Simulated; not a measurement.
**Moving the knobs of a GW run on GaN (P6_3mc)**

A base run on GaN (P6_3mc), then changed inputs.

Method: G0W0 on PBE, plane waves, PAW.

Most raw output is cut from this account.

The database entry behind the starting cell has ideal inner coordinates that were not refined, so it need not match the best structure at ambient conditions.

### 1. The starting structure

Symmetry: P6_3mc, No. 186, hexagonal system. The conventional cell has a = 3.190 Å, b = 3.190 Å, c = 5.189 Å, α = 90.00°, β = 90.00°, γ = 120.00°. Nearest to Ga lie 4 N at 1.95 Å. N has 4 Ga at 1.95 Å nearest. Farther neighbours and most contacts between anions are not listed.

The cell and positions come from the Crystallography Open Database and are kept as given unless a step says otherwise. The default PAW set here is soft_2. Its files were made with PBE.

### 2. The base run: 6×6×4 mesh, 48 empty bands, screening to 60 eV

G0W0 replaces the xc potential by the self-energy, built once from these orbitals. Only a window of levels is corrected, while the sums run over the empty bands that the input names.

Contents of input.yaml:

```yaml
crystal:
  lattice:
    - [3.19, 0.0, 0.0]
    - [-1.595, 2.7626210381, 0.0]
    - [0.0, 0.0, 5.189]
  atoms:
    - { symbol: Ga, position: [0.6666666667, 0.3333333333, 0.0] }
    - { symbol: Ga, position: [0.3333333333, 0.6666666667, 0.5] }
    - { symbol: "N", position: [0.6666666667, 0.3333333333, 0.375] }
    - { symbol: "N", position: [0.3333333333, 0.6666666667, 0.875] }
kpoints:
  mp_grid: { grid: [6, 6, 4] }
hamiltonian:
  xc: pbe
scf:
  occupations: { method: fixed }
gw:
  n_empty_bands: 48
  ecut_chi: 60
  qp_bands: [v2, c2]
  qp_kpoints: band_edges
  screening: { model: contour_deformation }
```

Launch:

```bash
> dft run input.yaml --threads 3 --pin off --max-ram 92160MiB --backend cuda --events-out ev --progress --plain --runs-dir out --devices 1 --max-vram 13GiB  # rebuilt from the run's record
```

The job ended after 13 s (1 × NVIDIA H100 80GB HBM3 (shared by 6 runs) with 3 threads of AMD EPYC 7R13 (Zen 3), shared host; peak memory 1 GiB).

This step gave:

```
bands summed                                 : 66
RPA ε∞ on this mesh (eigenvalues)            : 6.126, 6.126, 6.128
plane waves in the screening matrix          : 43
q-points in the mesh                         : 144
G0W0 gap on the mesh                         : 2.867 eV
k of the valence top                         : 0, 0, 0
k of the conduction bottom                   : 0, 0, 0
starting gap on the mesh                     : 1.889 eV
Z at the valence top                         : 0.7761
Z at the conduction bottom                   : 0.8107
least direct G0W0 gap on the computed points : 2.867 eV
```

The gap on the mesh goes from 1.89 eV to 2.87 eV, a correction of +0.98 eV. Between the two edge states, bare exchange in place of the xc potential would open the gap by 7.86 eV, and correlation takes back 6.88 eV.

### 3. Variant: static remainder

This step: G0W0 on PBE, plane waves, norm-conserving pseudopotentials.

input.yaml, the sections that differ from step 2:

```yaml
kpoints:
  mp_grid: { grid: [6, 6, 2] }
hamiltonian:
  xc: pbe
  pseudopotentials: { kind: nc }
gw:
  n_empty_bands: 48
  ecut_chi: 100
  qp_bands: [v2, c2]
  qp_kpoints: band_edges
  screening: { model: contour_deformation }
  static_remainder: true
# crystal, scf: as in step 2
```

The job ended after 8.7 s (1 × NVIDIA H100 80GB HBM3 (shared by 6 runs) with 3 threads; peak memory 1 GiB; 9.6 s of CPU time).

Against the base:

```tsv
setting	base	variant
files	default PAW	norm-conserving
mesh	6×6×4	6×6×2
screening cutoff (eV)	60	100
static remainder	-	true
```

```tsv
quantity	variant	base
starting gap on the mesh	1.910	1.889
G0W0 gap on the mesh	2.354	2.867
least direct G0W0 gap on the computed points	2.354	2.867
Z at the valence top	0.770	0.776
Z at the conduction bottom	0.799	0.811
```

### 4. Variant: no symmetry

This step: G0W0 on PBE, plane waves, PAW.

input.yaml: that of step 3 with these lines changed.

```diff
@@ -10,2 +10,3 @@
     - { symbol: "N", position: [0.3333333333, 0.6666666667, 0.875] }
+  symmetry: { detect: false }
 kpoints:
@@ -14,3 +15,2 @@
   xc: pbe
-  pseudopotentials: { kind: nc }
 scf:
@@ -19,3 +19,3 @@
   n_empty_bands: 48
-  ecut_chi: 100
+  ecut_chi: 60
   qp_bands: [v2, c2]
@@ -23,2 +23 @@
   screening: { model: contour_deformation }
-  static_remainder: true
```

The job ended after 16 s (1 × NVIDIA H100 80GB HBM3 (shared by 6 runs) with 3 threads; peak memory 1 GiB; 21 s of CPU time).

The G0W0 gap on the mesh is 2.830 eV.

Against the base:

```tsv
setting	base	variant
mesh	6×6×4	6×6×2
symmetry detection	-	false
```

```tsv
quantity	variant	base
starting gap on the mesh	1.890	1.889
G0W0 gap on the mesh	2.830	2.867
least direct G0W0 gap on the computed points	2.830	2.867
Z at the valence top	0.771	0.776
Z at the conduction bottom	0.804	0.811
```

### 5. What came out

* base: 2.87 eV, 13 s
* static remainder: 2.35 eV, 8.7 s
* no symmetry: 2.83 eV, 16 s

Static remainder: the gap moves by −0.51 eV (the plane-wave cutoff goes from 420 to 1240 eV); such settings are too crude to quote. The variant differs from the base in files, mesh, screening cutoff and static remainder together, so the change can't be laid to one of them. This option needs pseudo pair densities, which the log warns can misplace gaps. No symmetry: the gap moves by −0.04 eV. The variant differs from the base in mesh and symmetry detection together, so the change can't be laid to one of them. Symmetry itself changes the cost, not the physics. All runs here use a coarse mesh and modest cutoffs; they test settings and are not final values. The many-body steps are scalar-relativistic: spin-orbit coupling is not in them.

[Paths, hosts, dates, memory and timing lines, banners, echoed tables and standing remarks are left out of the program output.]

[Logs are printed without paths, hosts, clocks, repeated set-up lines and the standing remarks that a program may print on its own settings, such as how far it seeks lower states.]

[Runs of the session that timed out or met a known fault of the program may be left out.]

[Cells called generated may have been cut or substituted from an entry of the Crystallography Open Database or the Materials Project.]

[Hosts, paths, dates, database ids (printed as entryN), source tags and the programs' standing remarks are cut or masked in the printed files.]
